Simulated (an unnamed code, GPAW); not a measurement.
# HfBr (model structure): what the settings do to the optical spectrum

Settings are changed, step by step, from a base run on HfBr (model structure). The cell was made here by substitution or stacking, whether or not such a phase is known. The cell is first relaxed with the unnamed code.

Calculated with GPAW 26.7.0; DFT, RPBE, plane-wave PAW (GPAW data sets), scalar-relativistic, RPA, optical limit.

## 1. The starting structure

The cell holds 4 atoms: 2 Hf and 2 Br. Its edges and angles: a = 3.454 Å, b = 3.454 Å, c = 36.483 Å, α = 90.0°, β = 90.0°, γ = 120.0°. All Zr replaced by Hf in a single layer of ZrBr. Vacuum lies along c. The height across the vacuum is the one that the program set for its solve, not the one typed.

## 2. Relaxation

Spectra hang on bond lengths, so the cell is first brought to its minimum.

This step: DFT, RPBE, plane-wave PAW, default files, scalar-relativistic, relaxation (unnamed code).

input.yaml reads:

```yaml
crystal:
  lattice:
    - [3.4543871521, 2.9e-09, 0.0]
    - [-1.7271935785, 2.9915870268, 0.0]
    - [0.0, 0.0, 22.34130055]
  atoms:
    - { symbol: Hf, position: [0.0, 0.0, 0.55520949] }
    - { symbol: Hf, position: [0.3333333333, 0.6666666667, 0.44479051] }
    - { symbol: Br, position: [0.0, 0.0, 0.35808121] }
    - { symbol: Br, position: [0.3333333333, 0.6666666667, 0.64191879] }
  periodic: [true, true, false]
kpoints:
  mp_grid: { grid: [8, 8, 1] }
scf:
  occupations: { method: fermi_dirac, width: 0.05 }
hamiltonian:
  xc: rpbe
output:
  forces: true
  stress: true
relax:
  f_tol: 0.02
  max_steps: 50
  cell: {}
```

Launch:

```
$ dft run input.yaml --threads 1 --pin off --max-ram 4096MiB --backend cpu --events-out ev --progress --plain --runs-dir out
```

Numbers of over 12 decimals in the logs are rounded to 6 here.

Output:

```text
[...]
cell:  # Å, volume = 375.9108 Å³
    - [3.449326, 2.860311186914612e-9, 0]
    - [-1.724663, 2.987204, 0]
    - [0, 0, 36.482601]
  atoms:
    - { symbol: Hf, position: [-3.206025483126609e-17, -3.20602548312661e-17, 0.339179] }
    - { symbol: Hf, position: [0.333333, 0.666667, 0.273204] }
    - { symbol: Br, position: [-3.22404200181726e-17, -3.2240420018172606e-17, 0.218922] }
    - { symbol: Br, position: [0.333333, 0.666667, 0.393461] }
[key lines of the parts left out:]
SCF converged after 7 iterations
Free energy (F): -37049.796354 eV
Fermi energy:    -3.852754 eV
P = ½ c Tr σ = -0.0375 N/m
```

It took 41 s on 1 thread of Arm Neoverse V2, shared host; peak memory 0.56 GiB.

With the open boundary the program solves in a cell lengthened to 36.5 Å along the normal; volumes below are of that cell.

Step by step:

| step | energy less that of the first step (eV) | largest force component (eV/Å) | volume (Å³) |
| --- | --- | --- | --- |
| 1 | 0.0000 | 0.6386 | 377.01 |
| 2 | 0.4549 | 3.4707 | 372.77 |
| 3 | -0.0197 | 0.0916 | 374.50 |
| 4 | -0.0233 | 0.0183 | 375.91 |
| 5* | -0.0232 | 0.0182 | 375.91 |

Relaxation steps marked * repeat the geometry before them on a plane-wave basis chosen anew for their cell, so energy and pressure can jump there. Relaxation step 2 was tried and not accepted.

The run keeps the 12 symmetry operations that it works with, so distortions that break them were not tested.

| cell as run | before | after | change |
| --- | --- | --- | --- |
| a (Å) | 3.454 | 3.449 | -0.1 % |
| b (Å) | 3.454 | 3.449 | -0.1 % |

The atoms that moved most (Å, along periodic axes as changes of fractional coordinates times the final cell, across vacuum about the mean position):

| atom | dx | dy | dz | length |
| --- | --- | --- | --- | --- |
| Hf2 | 0.000 | 0.000 | 0.030 | 0.030 |
| Hf1 | 0.000 | 0.000 | -0.030 | 0.030 |
| Br3 | 0.000 | 0.000 | -0.013 | 0.013 |
| Br4 | 0.000 | 0.000 | 0.013 | 0.013 |

Final coordinates:

```cif
data_structure
_symmetry_space_group_name_H-M 'P 1'
_symmetry_Int_Tables_number 1
_cell_length_a 3.4493
_cell_length_b 3.4493
_cell_length_c 36.4826
_cell_angle_alpha 90.000
_cell_angle_beta 90.000
_cell_angle_gamma 120.000
_cell_volume 375.91
loop_
_atom_site_label
_atom_site_type_symbol
_atom_site_fract_x
_atom_site_fract_y
_atom_site_fract_z
_atom_site_occupancy
Hf1 Hf 0.00000 0.00000 0.33918 1
Hf2 Hf 0.33333 0.66667 0.27320 1
Br3 Br 0.00000 0.00000 0.21892 1
Br4 Br 0.33333 0.66667 0.39346 1
```

The relaxation ends with a largest force component of 0.018 eV/Å.

## 3. Ground state

The self-consistent density comes first; it also tells whether there is a gap, which decides the occupations and the need for a Drude term.

This step: DFT, RPBE, plane-wave PAW (GPAW data sets), scalar-relativistic, ground state (GPAW 26.7.0).

The cell differs from the one that the last finished run ended in (c 36.483 → 22.341 Å).

gs.py reads:

```python
from ase import Atoms
from ase.dft.bandgap import bandgap
from gpaw import GPAW, PW, FermiDirac

atoms = Atoms(['Hf', 'Hf', 'Br', 'Br'],
              cell=[[3.449325697709, 0.000000002864, 0.000000000000],
                    [-1.724662851335, 2.987203678710, 0.000000000000],
                    [0.000000000000, 0.000000000000, 22.341300550000]],
              scaled_positions=[[1.000000000000, 1.000000000000, 0.553867291400],
                                [0.333333333333, 0.666666666667, 0.446132708600],
                                [1.000000000000, 1.000000000000, 0.357491750400],
                                [0.333333333333, 0.666666666667, 0.642508249600]],
              pbc=[True, True, False])
atoms.calc = GPAW(mode=PW(400), xc='RPBE', kpts={'size': (8, 8, 1), 'gamma': True},
                  occupations=FermiDirac(0.05), maxiter=150, txt='gs.txt')
print('energy (eV)', atoms.get_potential_energy())
print('Fermi level (eV)', atoms.calc.get_fermi_level())
print('valence electrons', atoms.calc.get_number_of_electrons())
print('gap (eV)', bandgap(atoms.calc, output=None)[0])
print('direct gap (eV)', bandgap(atoms.calc, direct=True, output=None)[0])
atoms.calc.write('gs.gpw')
```

Launch:

```
$ OMP_NUM_THREADS=1 python gs.py
```

Output:

```text
__  _  _
 | _ |_)|_||  |
 |__||  | ||/\| - 26.7.0

Versions:
  Python: 3.12.14
  ASE:    3.29.0
  Numpy:  2.5.5
  Scipy:  1.18.1
  Libxc:  7.0.0

Input parameters:
  mode=PW(ecut=400.0),
  kpts=MonkhorstPack(size=(8, 8, 1), gamma=True),
  maxiter=150,
  occupations=Occupations(name='fermi-dirac', width=0.05, fixmagmom=False),
  xc=XC(name='RPBE')

Diagonalizing LCAO Hamiltonian
Converting LCAO to pw mode

       Br

[...]
|          0 |       -61.524 |     2.000 |
|        ... |               |           |
|         10 |        -5.906 |     2.000 |
|         11 |        -5.163 |     2.000 |
[...]
|         25 |         4.074 |     0.000 |
|         26 |         4.556 |     0.000 |

No gap
No difference between direct/indirect transitions
vacuum-level: 4.863  # V

--- standard output ---
energy (eV) -20.296760
Fermi level (eV) 1.015705
valence electrons 38.0
gap (eV) 0.0
direct gap (eV) 0.0
[key lines of the parts left out:]
Converged in 15 steps
Free energy:     -20.309388
dipole moment: (-18.190023, -19.788525, -0.000219)  # |e|*Ang
```

This step gave:

```
energy       : -20.30 eV
Fermi energy : 1.016 eV
electrons    : 38
```

There are states at the Fermi level within the smearing, so the occupations stay smeared and the carriers get a Drude term.

## 4. Bands for the response

The response needs many more empty bands than the density does.

This step: DFT, RPBE, plane-wave PAW (GPAW data sets), scalar-relativistic, bands at fixed density (GPAW 26.7.0).

nscf.py reads:

```python
from ase.dft.bandgap import bandgap
from gpaw import GPAW, FermiDirac

calc = GPAW('gs.gpw').fixed_density(kpts={'size': (30, 30, 1), 'gamma': True}, nbands=67, convergence={'bands': 61},
                                    occupations=FermiDirac(0.05), txt='nscf.txt')
print('gap (eV)', bandgap(calc, output=None)[0])
print('direct gap (eV)', bandgap(calc, direct=True, output=None)[0])
print('top band over the Fermi level (eV)', min(calc.get_eigenvalues(kpt=k)[60] for k in range(len(calc.get_ibz_k_points()))) - calc.get_fermi_level())
calc.write('full.gpw', mode='all')
```

Launch:

```
$ OMP_NUM_THREADS=1 python nscf.py
```

Output:

```text
Diagonalizing LCAO Hamiltonian
Converting LCAO to pw mode
convergence criteria:
- Maximum integral of absolute [eigenst]ate change: 4e-08 eV^2 / valence electron
maximum number of iterations: 150

SCF iterations
|iter     |      energy | eigst |  dens |
|iter:   1||             | +3.19 |       |
|iter:   2||             | +2.03 |       |
|iter:   3||             | +1.00 |       |
[...]
|iter:  14||             | -6.65 |       |
|iter:  15||             | -7.09 |       |
|iter:  16||             | -7.43c|       |
SCF steps: 16
  __  _  _
 | _ |_)|_||  |
 |__||  | ||/\| - 26.7.0

Versions:
  Python: 3.12.14
  ASE:    3.29.0
  Numpy:  2.5.5
  Scipy:  1.18.1
  Libxc:  7.0.0

Input parameters:
  mode=PW(ecut=400.0),
  convergence={'bands': 61},
  gpts=array([ 16,  16, 105]),
  kpts=MonkhorstPack(size=(30, 30, 1), gamma=True),
  maxiter=150,
  nbands=67,
  occupations=Occupations(name='fermi-dirac', width=0.05, fixmagmom=False),
  parallel={},
  xc=XC(name='RPBE')

--- standard output ---
gap (eV) 0.0
direct gap (eV) 0.0
top band over the Fermi level (eV) 16.264304
```

## 5. Dielectric function, RPA

Transitions between filled and empty bands, summed over the zone, give the optical response, so mesh, band count and broadening shape it.

The induced potential is part of this response.

This step: DFT, RPBE, plane-wave PAW (GPAW data sets), scalar-relativistic, RPA, optical limit (GPAW 26.7.0).

df.py reads:

```python
from gpaw.response.df import DielectricFunction

df = DielectricFunction('full.gpw', frequencies={'type': 'nonlinear', 'domega0': 0.03, 'omega2': 8},
                        ecut=30,
                        eta=0.2,
                        nbands=61,
                        truncation='2D',
                        rate=0.1,
                        txt='df.txt')
for direction in ['x', 'z']:
    df.get_polarizability(xc='RPA', direction=direction, filename=f'df_{direction}.csv')
```

Launch:

```
$ OMP_NUM_THREADS=1 python df.py
```

Output:

```text
Using integrator: PointIntegrator
NonLinearFrequencyDescriptor(from 0.000 to 82.780 eV, 523 points)
Nonperiodic BCs:  [False False  True]
Using integrator: PointIntegrator
NonLinearFrequencyDescriptor(from 0.000 to 82.780 eV, 523 points)
Nonperiodic BCs:  [False False  True]
Using integrator: PointIntegrator

Calculating chi0 body with:
    Ground state adapter containing:
    Number of spins: 1
    Number of kpoints: 900
    Number of irreducible kpoints: 91
    Number of completely occupied states: 18
    Number of partially occupied states: 20

[...]
Integral kind: spectral function wings

Calculating drude chi0 with:
    Number of frequency points:523
    Plasma frequency decay rate: 0.1 eV

    Ground state adapter containing:
    Number of spins: 1
    Number of kpoints: 900
    Number of irreducible kpoints: 91
    Number of completely occupied states: 18
    Number of partially occupied states: 20

Symmetries of q_c:
    Direct symmetries (Uq -> q): 6
    Indirect symmetries (TUq -> q): 6
In total 12 allowed symmetries.

91 groups of equivalent kpoints. 89.888889% reduction.

Integral kind: intraband
Plasma frequency:
[[1.69-0.j 0.  -0.j 0.  +0.j]
 [0.  -0.j 1.69-0.j 0.  -0.j]
 [0.  +0.j 0.  -0.j 0.01+0.j]]
```

This step gave:

```
strongest absorbance peak : 6.952 eV
peak absorbance           : 15.61 %
```

The absorbance of the free sheet, E ∥ x has structure finer than the step of the table below, so its rows give means over 0.5 eV, whole bins alone (the curve runs from 0.305 to 16.2 eV). Peaks (eV: height): 1.91: 10.2, 4.79: 13.2, 6.93: 15.6, 10.38: 13.1, 12.59: 11.2.

Table of absorbance of the free sheet, E ∥ x by photon energy; means over each step:

| photon energy (eV) | absorbance of the free sheet, E ∥ x (%) |
| --- | --- |
| 1.0 | 5.45 |
| 1.5 | 7.09 |
| 2.0 | 9.47 |
| 2.5 | 6.91 |
| 3.0 | 5.24 |
| 3.5 | 6.01 |
| 4.0 | 7.29 |
| 4.5 | 10.7 |
| 5.0 | 11.7 |
| 5.5 | 10.2 |
| 6.0 | 12.3 |
| 6.5 | 13.7 |
| 7.0 | 15.2 |
| 7.5 | 13.3 |
| 8.0 | 12.6 |
| 8.5 | 11.4 |
| 9.0 | 11.1 |
| 9.5 | 10.9 |
| 10.0 | 12.3 |
| 10.5 | 12.7 |
| 11.0 | 11.2 |
| 11.5 | 9.92 |
| 12.0 | 10.6 |
| 12.5 | 11.0 |
| 13.0 | 10.6 |
| 13.5 | 9.65 |
| 14.0 | 9.56 |
| 14.5 | 9.48 |
| 15.0 | 7.96 |
| 15.5 | 7.74 |

## 6. Broadening, 0.02 eV

The broadening is typed; it stands in for lifetimes and for the finite mesh, and it sets peak heights.

df.py: that of step 5 with these lines changed.

```diff
@@ -4,3 +4,3 @@
                         ecut=30,
-                        eta=0.2,
+                        eta=0.02,
                         nbands=61,
@@ -9,3 +9,3 @@
                         txt='df.txt')
-for direction in ['x', 'z']:
+for direction in ['x']:
     df.get_polarizability(xc='RPA', direction=direction, filename=f'df_{direction}.csv')
```

Launch:

```
$ OMP_NUM_THREADS=1 python df.py
```

Output:

```text
Using integrator: PointIntegrator
NonLinearFrequencyDescriptor(from 0.000 to 82.780 eV, 523 points)
Nonperiodic BCs:  [False False  True]
Using integrator: PointIntegrator
NonLinearFrequencyDescriptor(from 0.000 to 82.780 eV, 523 points)
Nonperiodic BCs:  [False False  True]
Using integrator: PointIntegrator

Calculating chi0 body with:
    Ground state adapter containing:
    Number of spins: 1
    Number of kpoints: 900
    Number of irreducible kpoints: 91
    Number of completely occupied states: 18
    Number of partially occupied states: 20

[...]
Integral kind: spectral function wings

Calculating drude chi0 with:
    Number of frequency points:523
    Plasma frequency decay rate: 0.1 eV

    Ground state adapter containing:
    Number of spins: 1
    Number of kpoints: 900
    Number of irreducible kpoints: 91
    Number of completely occupied states: 18
    Number of partially occupied states: 20

Symmetries of q_c:
    Direct symmetries (Uq -> q): 6
    Indirect symmetries (TUq -> q): 6
In total 12 allowed symmetries.

91 groups of equivalent kpoints. 89.888889% reduction.

Integral kind: intraband
Plasma frequency:
[[1.69-0.j 0.  -0.j 0.  +0.j]
 [0.  -0.j 1.69-0.j 0.  -0.j]
 [0.  +0.j 0.  -0.j 0.01+0.j]]
```

The sum runs over mesh points 0.07 Å⁻¹ apart with no interpolation, so peaks are partly noise of the mesh, and the Drude plasma energy, a sum over the Fermi surface, isn't converged.

The absorbance of the free sheet has structure finer than the step of the table below, so its rows give means over 0.5 eV, whole bins alone (the curve runs from 0.305 to 16.2 eV). Peaks (eV: height): base run 1.91: 10.2, 4.79: 13.2, 6.93: 15.6, 10.38: 13.1, 12.59: 11.2; broadening, 0.02 eV 1.84: 16.6, 4.75: 18.3, 6.82: 18.9, 7.10: 19.7, 7.79: 14.9, 9.89: 15.9, 10.45: 15.1.

The runs together. Table of absorbance of the free sheet by photon energy; means over each step:

| photon energy (eV) | base run (%) | broadening, 0.02 eV (%) |
| --- | --- | --- |
| 1.0 | 5.45 | 6.92 |
| 1.5 | 7.09 | 6.38 |
| 2.0 | 9.47 | 11.9 |
| 2.5 | 6.91 | 6.62 |
| 3.0 | 5.24 | 4.04 |
| 3.5 | 6.01 | 5.76 |
| 4.0 | 7.29 | 6.85 |
| 4.5 | 10.7 | 11.5 |
| 5.0 | 11.7 | 12.4 |
| 5.5 | 10.2 | 9.30 |
| 6.0 | 12.3 | 12.9 |
| 6.5 | 13.7 | 13.7 |
| 7.0 | 15.2 | 16.9 |
| 7.5 | 13.3 | 13.0 |
| 8.0 | 12.6 | 12.9 |
| 8.5 | 11.4 | 11.1 |
| 9.0 | 11.1 | 10.9 |
| 9.5 | 10.9 | 9.97 |
| 10.0 | 12.3 | 12.9 |
| 10.5 | 12.7 | 13.7 |
| 11.0 | 11.2 | 11.3 |
| 11.5 | 9.92 | 8.79 |
| 12.0 | 10.6 | 10.7 |
| 12.5 | 11.0 | 11.4 |
| 13.0 | 10.6 | 10.8 |
| 13.5 | 9.65 | 9.45 |
| 14.0 | 9.56 | 9.48 |
| 14.5 | 9.48 | 10.1 |
| 15.0 | 7.96 | 7.26 |
| 15.5 | 7.74 | 7.74 |

(Part 1 of 2 ends here.)

[Machine, clock and banner lines and Python warnings are left out of the logs.]

[Logs are printed without paths, hosts, clocks, repeated set-up lines and the standing remarks that a program may print on its own settings, such as how far it seeks lower states.]

[Hosts, paths, dates, database ids (printed as entryN), source tags and the programs' standing remarks are cut or masked in the printed files.]
